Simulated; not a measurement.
# EuO (Fm-3m): phonons against volume

Aim: how the vibrations of EuO shift with volume, and the expansion that follows.

Method: DFT PBEsol+U, scalar-relativistic, plane waves, PAW.

**What experiment says.**

For EuO, rock salt (literature value, 300 K), “Epitaxy, stoichiometry, and magnetic properties of Gd-doped EuO films on YSZ (001)” (2009, arxiv:0903.1632) quotes earlier work: lattice constant a (cubic lattice constant) 5.144 Å [Literature value at room temperature, quoted for substrate matching].

Report form: the programs' logs are mostly left out.

## Step 1: The starting structure

It takes space group Fm-3m (No. 225, cubic). The conventional cell has a = 5.144 Å, b = 5.144 Å, c = 5.144 Å, α = 90.00°, β = 90.00°, γ = 90.00°. Nearest to Eu lie 6 O at 2.57 Å. Nearest to O lie 6 Eu at 2.57 Å. Farther neighbours and most contacts between anions are not listed.

## Step 2: A first coarse run

A cheap single point shows whether the cell is a metal or an insulator and how far it is from rest; that sets the k-mesh and the occupations of what follows.

File input.yaml:

```yaml
crystal:
  lattice:
    - [0.0, 2.57195, 2.57195]
    - [2.57195, 0.0, 2.57195]
    - [2.57195, 2.57195, 0.0]
  atoms:
    - { symbol: Eu, position: [0.0, 0.0, 0.0], spin: -7.0 }
    - { symbol: O, position: [0.5, 0.5, 0.5] }
kpoints:
  mp_grid: { grid: [6, 6, 6] }
hamiltonian:
  xc: pbesol
  hubbard:
    sites: [{ species: Eu, l: f, u_eff: 6.0 }]
    projectors: ortho-atomic
scf:
  occupations: { method: gaussian, width: 0.1 }
  lower_state_search: "off"
output:
  forces: true
  stress: true
  eigenvalues: true
  populations: true
magnetization:
  spin_polarized: true
```

Started as:

```sh
dft run input.yaml --threads 8 --pin off --max-ram 16384MiB --backend cpu --events-out ev --progress --plain --runs-dir out
```

The job ended after 1.3 s (8 threads of Arm Neoverse V1, shared host; peak memory 0.33 GiB; 4.2 s of CPU time).

A gap read on the k-mesh alone can miss the band edges.

This step gave:

```
magnetization          : -7.000 μB
absolute magnetization : 7.203 μB
site moments           : -6.755, 0.08792 μB
pressure               : -3.010 GPa
volume per atom        : 17.01 Å³/atom
gap on the k-mesh      : 0.07131 eV
gap by spin            : 3.310, 0.07131 eV
```

Site moment by atom:

| atom | site moment (μB) |
| --- | --- |
| Eu1 | -6.76 |
| O2 | 0.09 |

The start is under -3.0 GPa at this level and looks like an insulator or semiconductor on this mesh.

## Step 3: Finding the static equilibrium

The vibrations must be taken about the equilibrium of this functional, not about the starting cell, so the structure is relaxed.

input.yaml, the sections that differ from step 2:

```yaml
crystal:
  lattice:
    - [0.0, 2.57195, 2.57195]
    - [2.57195, 0.0, 2.57195]
    - [2.57195, 2.57195, 0.0]
  atoms:
    - { symbol: Eu, position: [0.0, 0.0, 0.0], spin: -7.43 }
    - { symbol: O, position: [0.5, 0.5, 0.5] }
kpoints:
  mp_grid: { grid: [12, 12, 12] }
scf:
  occupations: { method: gaussian, width: 0.01 }
  lower_state_search: "off"
relax:
  adjacent_minimum: "off"
  f_tol: 0.005
  max_steps: 80
  cell: { stress_tol: 0.05 }
# hamiltonian, output, magnetization: as in step 2
```

Run time: 7.5 s. Hardware: 8 threads; peak memory 0.46 GiB; 49 s of CPU time.

Relaxation path:

| step | energy less that of the first step (eV) | largest force component (eV/Å) | pressure (GPa) | volume (Å³) |
| --- | --- | --- | --- | --- |
| 1 | 0.0000 | 0.0000 | -2.99 | 34.03 |
| 2 | -0.0073 | 0.0000 | 3.32 | 31.92 |
| 3 | -0.0139 | 0.0000 | -0.17 | 32.99 |
| 4 | -0.0141 | 0.0000 | -0.01 | 32.94 |
| 5* | -0.0109 | 0.0000 | -0.13 | 32.94 |
| 6 | -0.0111 | 0.0000 | 0.00 | 32.90 |
| 7* | -0.0109 | 0.0000 | 0.00 | 32.90 |

Relaxation steps marked * repeat the geometry before them on a plane-wave basis chosen anew for their cell, so energy and pressure can jump there.

The run keeps the 48 symmetry operations that it works with, so distortions that break them were not tested.

| conventional cell, symmetrised | before | after | change |
| --- | --- | --- | --- |
| a (Å) | 5.144 | 5.086 | -1.1 % |
| b (Å) | 5.144 | 5.086 | -1.1 % |
| c (Å) | 5.144 | 5.086 | -1.1 % |
| volume (Å³/atom) | 17.01 | 16.45 | -3.3 % |

Final coordinates:

```xyz
2
Lattice="0.0000 2.5432 2.5432 2.5432 0.0000 2.5432 2.5432 2.5432 0.0000" Properties=species:S:1:pos:R:3 pbc="T T T"
Eu    0.0000    0.0000    0.0000
O     2.5432    2.5432    2.5432
```

This step gave:

- absolute magnetization: 7.209 μB
- site moments: -6.737, 0.09020 μB
- pressure: -0.002774 GPa
- volume per atom: 16.45 Å³/atom
- gap on the k-mesh: 0 eV

Site moment by atom:

| atom | site moment (μB) |
| --- | --- |
| Eu1 | -6.74 |
| O2 | 0.09 |

The relaxation ends with a pressure of 0.00 GPa.

## Step 4: A second relaxation

The relaxation is run once more from where the first one ended, as the script does after a large change of volume or of the gap, with mesh and occupations reviewed.

input.yaml, the sections that differ from step 3:

```yaml
crystal:
  lattice:
    - [0.0, 2.5431540753, 2.5431540753]
    - [2.5431540753, 0.0, 2.5431540753]
    - [2.5431540753, 2.5431540753, 0.0]
  atoms:
    - { symbol: Eu, position: [0.0, 0.0, 0.0], spin: -7.41 }
    - { symbol: O, position: [0.5, 0.5, 0.5] }
kpoints:
  mp_grid: { grid: [14, 14, 14] }
scf:
  occupations: { method: gaussian, width: 0.1 }
  lower_state_search: "off"
# hamiltonian, output, magnetization, relax: as in step 3
```

Elapsed: 3.6 s, on 8 threads; peak memory 0.49 GiB.

Little changed from the start: no atom moved by 0.005 Å and no cell edge by 0.1 %.

This step gave:

```
site moments : -6.737, 0.09029 μB
pressure     : -0.01017 GPa
```

## Step 5: Tight relaxation

The relaxation is repeated with tighter thresholds on force and stress, since phonons are sensitive to what is left; a change of mesh or smearing in the input moves the cell too.

input.yaml, the sections that differ from step 4:

```yaml
kpoints:
  mp_grid: { grid: [16, 16, 16] }
scf:
  occupations: { method: gaussian, width: 0.15 }
  lower_state_search: "off"
relax:
  adjacent_minimum: "off"
  f_tol: 0.001
  max_steps: 60
  cell: { stress_tol: 0.01 }
# crystal, hamiltonian, output, magnetization: as in step 4
```

Elapsed: 7.8 s, on 8 threads; peak memory 0.57 GiB; 52 s of CPU time.

Little changed from the start: no atom moved by 0.005 Å and no cell edge by 0.1 %.

This step gave:

* site moments: -6.736, 0.09040 μB
* pressure: -7.48e-4 GPa
* volume per atom: 16.44 Å³/atom

The residual pressure is -7.5e-4 GPa, small enough for phonons.

## Step 6: Lattice dynamics at this volume, V/V0 1

Phonons at this volume give one point of F(V, T); meshes stay fixed along the series.

input.yaml, the sections that differ from step 5:

```yaml
crystal:
  lattice:
    - [0.0, 2.5429840747, 2.5429840747]
    - [2.5429840747, 0.0, 2.5429840747]
    - [2.5429840747, 2.5429840747, 0.0]
  atoms:
    - { symbol: Eu, position: [0.0, 0.0, 0.0], spin: -7.41 }
    - { symbol: O, position: [0.5, 0.5, 0.5] }
scf:
  occupations: { method: gaussian, width: 0.15 }
  lower_state_search: "off"
  convergence: { dr2_threshold: 1.0e-10 }
output:
  eigenvalues: true
  populations: true
phonons:
  method: dfpt
  qmesh: [4, 4, 4]
  temperatures: { t_max: 1000, t_step: 50 }
  qpath:
    path:
      - [[0.0, 0.0, 0.0], [0.5, 0.0, 0.5], [0.625, 0.25, 0.625]]
      - [[0.375, 0.375, 0.75], [0.0, 0.0, 0.0], [0.5, 0.5, 0.5], [0.5, 0.25, 0.75], [0.5, 0.0, 0.5]]
    npoints: 10
# kpoints, hamiltonian, magnetization: as in step 5
# relax: removed
```

Run time: 13 min. Hardware: 8 threads; peak memory 10 GiB; 82 min of CPU time.

This step gave:

| Property | Result |
| --- | --- |
| Γ frequencies | 0, 0, 0, 173.1, 173.1, 173.1 cm⁻¹ (negative: imaginary) |
| lowest frequency on the path | 0 cm⁻¹ |
| zero-point energy | 0.07210 eV/cell |
| point group | m-3m |
| highest frequency | 406.4 cm⁻¹ |
| Debye temperature from the second moment | 405 K |

No LO-TO term. Phonon branches along the path, in cm⁻¹:

| point | branch 1 | branch 2 | branch 3 | branch 4 | branch 5 | branch 6 |
| --- | --- | --- | --- | --- | --- | --- |
| Γ | 0 | 0 | 0 | 173 | 173 | 173 |
| halfway | 69 | 69 | 120 | 206 | 206 | 357 |
| X | 95 | 95 | 141 | 205 | 205 | 275 |
| halfway | 95 | 106 | 138 | 222 | 243 | 272 |
| U | 94 | 126 | 129 | 256 | 263 | 304 |
| jump to K | 94 | 126 | 129 | 256 | 263 | 304 |
| halfway | 65 | 82 | 128 | 238 | 265 | 380 |
| Γ | 0 | 0 | 0 | 173 | 173 | 173 |
| halfway | 60 | 60 | 116 | 244 | 244 | 381 |
| L | 78 | 78 | 167 | 290 | 290 | 397 |
| halfway | 88 | 102 | 151 | 272 | 277 | 355 |
| W | 112 | 122 | 122 | 257 | 257 | 311 |
| halfway | 104 | 106 | 135 | 233 | 265 | 269 |
| X | 95 | 95 | 141 | 205 | 205 | 275 |

The phonon density of states has structure finer than the step of the table below, so its rows give means over 20 cm⁻¹, whole bins alone (the curve runs from 2.5 to 408 cm⁻¹). Peaks (cm⁻¹: height): 92.5: 0.0510, 137.5: 0.0483, 267.5: 0.0371, 362.5: 0.0123.

Tetrahedra on 24 24 24, mean over bins of 5 cm⁻¹. Phonon density of states against wavenumber; means over each step:

| wavenumber (cm⁻¹) | phonon density of states (1/cm⁻¹/cell) |
| --- | --- |
| 20 | 5.6e-4 |
| 40 | 0.00317 |
| 60 | 0.0123 |
| 80 | 0.0403 |
| 100 | 0.0376 |
| 120 | 0.0165 |
| 140 | 0.0318 |
| 160 | 0.00773 |
| 180 | 6.4e-4 |
| 200 | 0.00418 |
| 220 | 0.0139 |
| 240 | 0.0216 |
| 260 | 0.0324 |
| 280 | 0.0297 |
| 300 | 0.00563 |
| 320 | 0.00725 |
| 340 | 0.00884 |
| 360 | 0.0117 |
| 380 | 0.0106 |

Harmonic. Thermo, by row:

| T (K) | F_vib (meV/atom) | S (J/mol-atom/K) | C_V (J/mol-atom/K) |
| --- | --- | --- | --- |
| 0 | 36.05 | 0 | 0 |
| 50 | 35.55 | 3.334 | 6.768 |
| 100 | 31.98 | 10.48 | 14.13 |
| 150 | 24.79 | 17.11 | 18.43 |
| 200 | 14.42 | 22.76 | 20.76 |
| 250 | 1.35 | 27.55 | 22.08 |
| 300 | -14.02 | 31.65 | 22.87 |
| 350 | -31.36 | 35.22 | 23.39 |
| 400 | -50.45 | 38.37 | 23.73 |
| 450 | -71.07 | 41.18 | 23.98 |
| 500 | -93.07 | 43.71 | 24.15 |
| 550 | -116.3 | 46.02 | 24.29 |
| 600 | -140.7 | 48.14 | 24.39 |
| 650 | -166.2 | 50.09 | 24.47 |
| 700 | -192.6 | 51.91 | 24.53 |
| 750 | -220 | 53.6 | 24.59 |
| 800 | -248.2 | 55.19 | 24.63 |
| 850 | -277.2 | 56.69 | 24.66 |
| 900 | -306.9 | 58.1 | 24.69 |
| 950 | -337.4 | 59.43 | 24.72 |
| 1000 | -368.5 | 60.7 | 24.74 |

The modes has structure finer than the step of the table below, so its rows give means over 10 cm⁻¹, whole bins alone (the curve runs from -10 to 428 cm⁻¹). Peaks (cm⁻¹: height): Eu 89.3: 0.0490, 138.9: 0.0442; O 268.6: 0.0364, 367.9: 0.0125.

Phonopy on the run's constants, 19x19x19 mesh, Gaussian sigma 3.1 cm⁻¹. The modes by wavenumber; means over each step; values in 1/cm⁻¹/cell:

| wavenumber (cm⁻¹) | Eu | O |
| --- | --- | --- |
| 0 | 3.3e-5 | 2.7e-6 |
| 10 | 8.9e-5 | 7.5e-6 |
| 20 | 4.6e-4 | 4.2e-5 |
| 30 | 0.00137 | 1.0e-4 |
| 40 | 0.00281 | 1.6e-4 |
| 50 | 0.00598 | 2.5e-4 |
| 60 | 0.0112 | 3.1e-4 |
| 70 | 0.0229 | 3.7e-4 |
| 80 | 0.0421 | 3.5e-4 |
| 90 | 0.0481 | 3.7e-4 |
| 100 | 0.0371 | 3.0e-4 |
| 110 | 0.0239 | 2.1e-4 |
| 120 | 0.0152 | 2.2e-4 |
| 130 | 0.0191 | 2.9e-4 |
| 140 | 0.0385 | 4.0e-4 |
| 150 | 0.0191 | 1.9e-4 |
| 160 | 0.00739 | 5.0e-5 |
| 170 | 0.00109 | 8.7e-5 |
| 180 | 5.2e-5 | 5.4e-4 |
| 190 | 8.8e-5 | 0.00121 |
| 200 | 1.7e-4 | 0.00349 |
| 210 | 3.5e-4 | 0.0104 |
| 220 | 3.4e-4 | 0.0125 |
| 230 | 3.6e-4 | 0.0174 |
| 240 | 2.9e-4 | 0.0205 |
| 250 | 2.4e-4 | 0.0269 |
| 260 | 1.5e-4 | 0.0320 |
| 270 | 1.1e-4 | 0.0345 |
| 280 | 9.3e-5 | 0.0321 |
| 290 | 3.5e-5 | 0.0152 |
| 300 | 4.0e-5 | 0.00409 |
| 310 | 3.0e-5 | 0.00613 |
| 320 | 6.9e-5 | 0.00725 |
| 330 | 6.7e-5 | 0.00789 |
| 340 | 8.4e-5 | 0.00849 |
| 350 | 1.4e-4 | 0.0101 |
| 360 | 1.9e-4 | 0.0113 |
| 370 | 2.4e-4 | 0.0120 |
| 380 | 2.3e-4 | 0.0107 |
| 390 | 1.5e-4 | 0.00728 |
| 400 | 8.7e-5 | 0.00382 |
| 410 | 1.4e-5 | 4.7e-4 |
| 420 | 0 | 1.2e-6 |

No LO-TO term. Modes at Γ, with each element's share of the kinetic energy:

| mode | frequency (cm⁻¹) | symmetry | Eu % | O % |
| --- | --- | --- | --- | --- |
| 1 | 0.0 | T1u | 90 | 10 |
| 2 | 0.0 | T1u | 90 | 10 |
| 3 | 0.0 | T1u | 90 | 10 |
| 4 | 173.1 | T1u | 10 | 90 |
| 5 | 173.1 | T1u | 10 | 90 |
| 6 | 173.1 | T1u | 10 | 90 |

Displacements in mode 5 (173.1 cm⁻¹), the largest set to 1:
```
Eu1 -0.11  0.01 -0.03
O2   1.00 -0.09  0.26
```

No mode is imaginary beyond numerical noise at the solved wavevectors.

## Step 7: Single point at a scaled cell, V/V0 1.015

Symmetry fixes every atom, so a single point at the scaled cell gives the energy and pressure of this member.

The cell differs from the one that the last finished run ended in (a 3.596 → 3.614 Å, b 3.596 → 3.614 Å, c 3.596 → 3.614 Å).

input.yaml, the sections that differ from step 6:

```yaml
crystal:
  lattice:
    - [0.0, 2.555635945, 2.555635945]
    - [2.555635945, 0.0, 2.555635945]
    - [2.555635945, 2.555635945, 0.0]
  atoms:
    - { symbol: Eu, position: [0.0, 0.0, 0.0], spin: -7.41 }
    - { symbol: O, position: [0.5, 0.5, 0.5] }
scf:
  occupations: { method: gaussian, width: 0.15 }
  lower_state_search: "off"
output:
  forces: true
  stress: true
  eigenvalues: true
  populations: true
# kpoints, hamiltonian, magnetization: as in step 6
# phonons: removed
```

The job ended after 3.1 s (8 threads; peak memory 0.53 GiB; 20 s of CPU time).

This step gave:

| Property | Result |
| --- | --- |
| absolute magnetization | 7.207 μB |
| site moments | -6.745, 0.08955 μB |
| pressure | -1.378 GPa |
| volume per atom | 16.69 Å³/atom |

The cell carries a net spin moment of 7.00 μB and an absolute one of 7.21 μB.

## Step 8: Lattice dynamics at this volume, V/V0 1.015

The same q-mesh and k-mesh are kept at every volume, so that much of their error can cancel in the differences.

input.yaml, the sections that differ from step 7:

```yaml
crystal:
  lattice:
    - [0.0, 2.555635945, 2.555635945]
    - [2.555635945, 0.0, 2.555635945]
    - [2.555635945, 2.555635945, 0.0]
  atoms:
    - { symbol: Eu, position: [0.0, 0.0, 0.0], spin: -7.42 }
    - { symbol: O, position: [0.5, 0.5, 0.5] }
scf:
  occupations: { method: gaussian, width: 0.15 }
  lower_state_search: "off"
  convergence: { dr2_threshold: 1.0e-10 }
output:
  eigenvalues: true
  populations: true
phonons:
  method: dfpt
  qmesh: [4, 4, 4]
  temperatures: { t_max: 1000, t_step: 50 }
  qpath:
    path:
      - [[0.0, 0.0, 0.0], [0.5, 0.0, 0.5], [0.625, 0.25, 0.625]]
      - [[0.375, 0.375, 0.75], [0.0, 0.0, 0.0], [0.5, 0.5, 0.5], [0.5, 0.25, 0.75], [0.5, 0.0, 0.5]]
    npoints: 10
# kpoints, hamiltonian, magnetization: as in step 7
```

Run time: 13 min. Hardware: 8 threads; peak memory 11 GiB.

No LO-TO term. Phonon branches along the path, in cm⁻¹:

| point | branch 1 | branch 2 | branch 3 | branch 4 | branch 5 | branch 6 |
| --- | --- | --- | --- | --- | --- | --- |
| Γ | 0 | 0 | 0 | 162 | 162 | 162 |
| halfway | 69 | 69 | 116 | 197 | 197 | 353 |
| X | 94 | 94 | 137 | 197 | 197 | 270 |
| halfway | 94 | 104 | 134 | 214 | 236 | 267 |
| U | 91 | 123 | 126 | 248 | 257 | 298 |
| jump to K | 91 | 123 | 126 | 248 | 257 | 298 |
| halfway | 62 | 81 | 125 | 230 | 255 | 376 |
| Γ | 0 | 0 | 0 | 162 | 162 | 162 |
| halfway | 58 | 58 | 114 | 235 | 235 | 378 |
| L | 75 | 75 | 165 | 281 | 281 | 392 |
| halfway | 85 | 99 | 148 | 264 | 269 | 349 |
| W | 110 | 119 | 119 | 250 | 250 | 304 |
| halfway | 102 | 104 | 132 | 226 | 258 | 264 |
| X | 94 | 94 | 137 | 197 | 197 | 270 |

No mode is imaginary beyond numerical noise at the solved wavevectors. The highest zone-centre mode (no LO–TO term) moved by -6.2 % for a volume change of +1.5 %.

## Step 9: Single point at a scaled cell, V/V0 0.985

The cell differs from the one that the last finished run ended in (a 3.614 → 3.578 Å, b 3.614 → 3.578 Å, c 3.614 → 3.578 Å).

input.yaml, the sections that differ from step 8:

```yaml
crystal:
  lattice:
    - [0.0, 2.5302050446, 2.5302050446]
    - [2.5302050446, 0.0, 2.5302050446]
    - [2.5302050446, 2.5302050446, 0.0]
  atoms:
    - { symbol: Eu, position: [0.0, 0.0, 0.0], spin: -7.41 }
    - { symbol: O, position: [0.5, 0.5, 0.5] }
scf:
  occupations: { method: gaussian, width: 0.15 }
  lower_state_search: "off"
output:
  forces: true
  stress: true
  eigenvalues: true
  populations: true
  write_density: true
  write_potential: true
  elf: true
  volumetric_format: npy
# kpoints, hamiltonian, magnetization: as in step 8
# phonons: removed
```

Wall time 3.1 s (8 threads); peak memory 0.52 GiB.

The cell carries a net spin moment of 7.00 μB and an absolute one of 7.21 μB.

## Step 10: Lattice dynamics at this volume, V/V0 0.985

input.yaml, the sections that differ from step 9:

```yaml
crystal:
  lattice:
    - [0.0, 2.5302050446, 2.5302050446]
    - [2.5302050446, 0.0, 2.5302050446]
    - [2.5302050446, 2.5302050446, 0.0]
  atoms:
    - { symbol: Eu, position: [0.0, 0.0, 0.0], spin: -7.4 }
    - { symbol: O, position: [0.5, 0.5, 0.5] }
scf:
  occupations: { method: gaussian, width: 0.15 }
  lower_state_search: "off"
  convergence: { dr2_threshold: 1.0e-10 }
output:
  eigenvalues: true
  populations: true
phonons:
  method: dfpt
  qmesh: [4, 4, 4]
  temperatures: { t_max: 1000, t_step: 50 }
  qpath:
    path:
      - [[0.0, 0.0, 0.0], [0.5, 0.0, 0.5], [0.625, 0.25, 0.625]]
      - [[0.375, 0.375, 0.75], [0.0, 0.0, 0.0], [0.5, 0.5, 0.5], [0.5, 0.25, 0.75], [0.5, 0.0, 0.5]]
    npoints: 10
# kpoints, hamiltonian, magnetization: as in step 9
```

Run time: 12 min. Hardware: 8 threads; peak memory 10 GiB; 78 min of CPU time.

No LO-TO term. Phonon branches along the path, in cm⁻¹:

| point | branch 1 | branch 2 | branch 3 | branch 4 | branch 5 | branch 6 |
| --- | --- | --- | --- | --- | --- | --- |
| Γ | 0 | 0 | 0 | 184 | 184 | 184 |
| halfway | 69 | 69 | 123 | 216 | 216 | 361 |
| X | 96 | 96 | 145 | 213 | 213 | 280 |
| halfway | 97 | 108 | 142 | 230 | 250 | 278 |
| U | 96 | 128 | 132 | 264 | 270 | 311 |
| jump to K | 96 | 128 | 132 | 264 | 270 | 311 |
| halfway | 68 | 82 | 130 | 246 | 274 | 384 |
| Γ | 0 | 0 | 0 | 184 | 184 | 184 |
| halfway | 63 | 63 | 118 | 253 | 253 | 384 |
| L | 80 | 80 | 170 | 299 | 299 | 403 |
| halfway | 91 | 104 | 153 | 280 | 286 | 362 |
| W | 115 | 124 | 124 | 263 | 263 | 319 |
| halfway | 106 | 107 | 138 | 240 | 273 | 275 |
| X | 96 | 96 | 145 | 213 | 213 | 280 |

No mode is imaginary beyond numerical noise at the solved wavevectors. The highest zone-centre mode (no LO–TO term) moved by +6.3 % for a volume change of -1.5 %.

## Step 11: A cell at another volume, V/V0 1.03

input.yaml, the sections that differ from step 10:

```yaml
crystal:
  lattice:
    - [0.0, 2.5681637724, 2.5681637724]
    - [2.5681637724, 0.0, 2.5681637724]
    - [2.5681637724, 2.5681637724, 0.0]
  atoms:
    - { symbol: Eu, position: [0.0, 0.0, 0.0], spin: -7.41 }
    - { symbol: O, position: [0.5, 0.5, 0.5] }
scf:
  occupations: { method: gaussian, width: 0.15 }
  lower_state_search: "off"
output:
  forces: true
  stress: true
  eigenvalues: true
  populations: true
# kpoints, hamiltonian, magnetization: as in step 10
# phonons: removed
```

Wall time 3.2 s (8 threads); peak memory 0.53 GiB.

The cell carries a net spin moment of 7.00 μB and an absolute one of 7.20 μB.

## Step 12: Phonons, V/V0 1.03

input.yaml, the sections that differ from step 11:

```yaml
crystal:
  lattice:
    - [0.0, 2.5681637724, 2.5681637724]
    - [2.5681637724, 0.0, 2.5681637724]
    - [2.5681637724, 2.5681637724, 0.0]
  atoms:
    - { symbol: Eu, position: [0.0, 0.0, 0.0], spin: -7.43 }
    - { symbol: O, position: [0.5, 0.5, 0.5] }
scf:
  occupations: { method: gaussian, width: 0.15 }
  lower_state_search: "off"
  convergence: { dr2_threshold: 1.0e-10 }
output:
  eigenvalues: true
  populations: true
phonons:
  method: dfpt
  qmesh: [4, 4, 4]
  temperatures: { t_max: 1000, t_step: 50 }
  qpath:
    path:
      - [[0.0, 0.0, 0.0], [0.5, 0.0, 0.5], [0.625, 0.25, 0.625]]
      - [[0.375, 0.375, 0.75], [0.0, 0.0, 0.0], [0.5, 0.5, 0.5], [0.5, 0.25, 0.75], [0.5, 0.0, 0.5]]
    npoints: 10
# kpoints, hamiltonian, magnetization: as in step 11
```

Run time: 14 min. Hardware: 8 threads; peak memory 11 GiB.

The run was cut off at its time limit.

The program's message: “Warning: RAYON”

(Part 1 of 2 ends here.)

[Logs are printed without paths, hosts, clocks, repeated set-up lines and the standing remarks that a program may print on its own settings, such as how far it seeks lower states.]

[Hosts, paths, dates, database ids (printed as entryN), source tags and the programs' standing remarks are cut or masked in the printed files.]

[A step with changed settings may run another functional than the one named; its input shows which.]

[Of the runs on displaced cells, only some may be shown.]
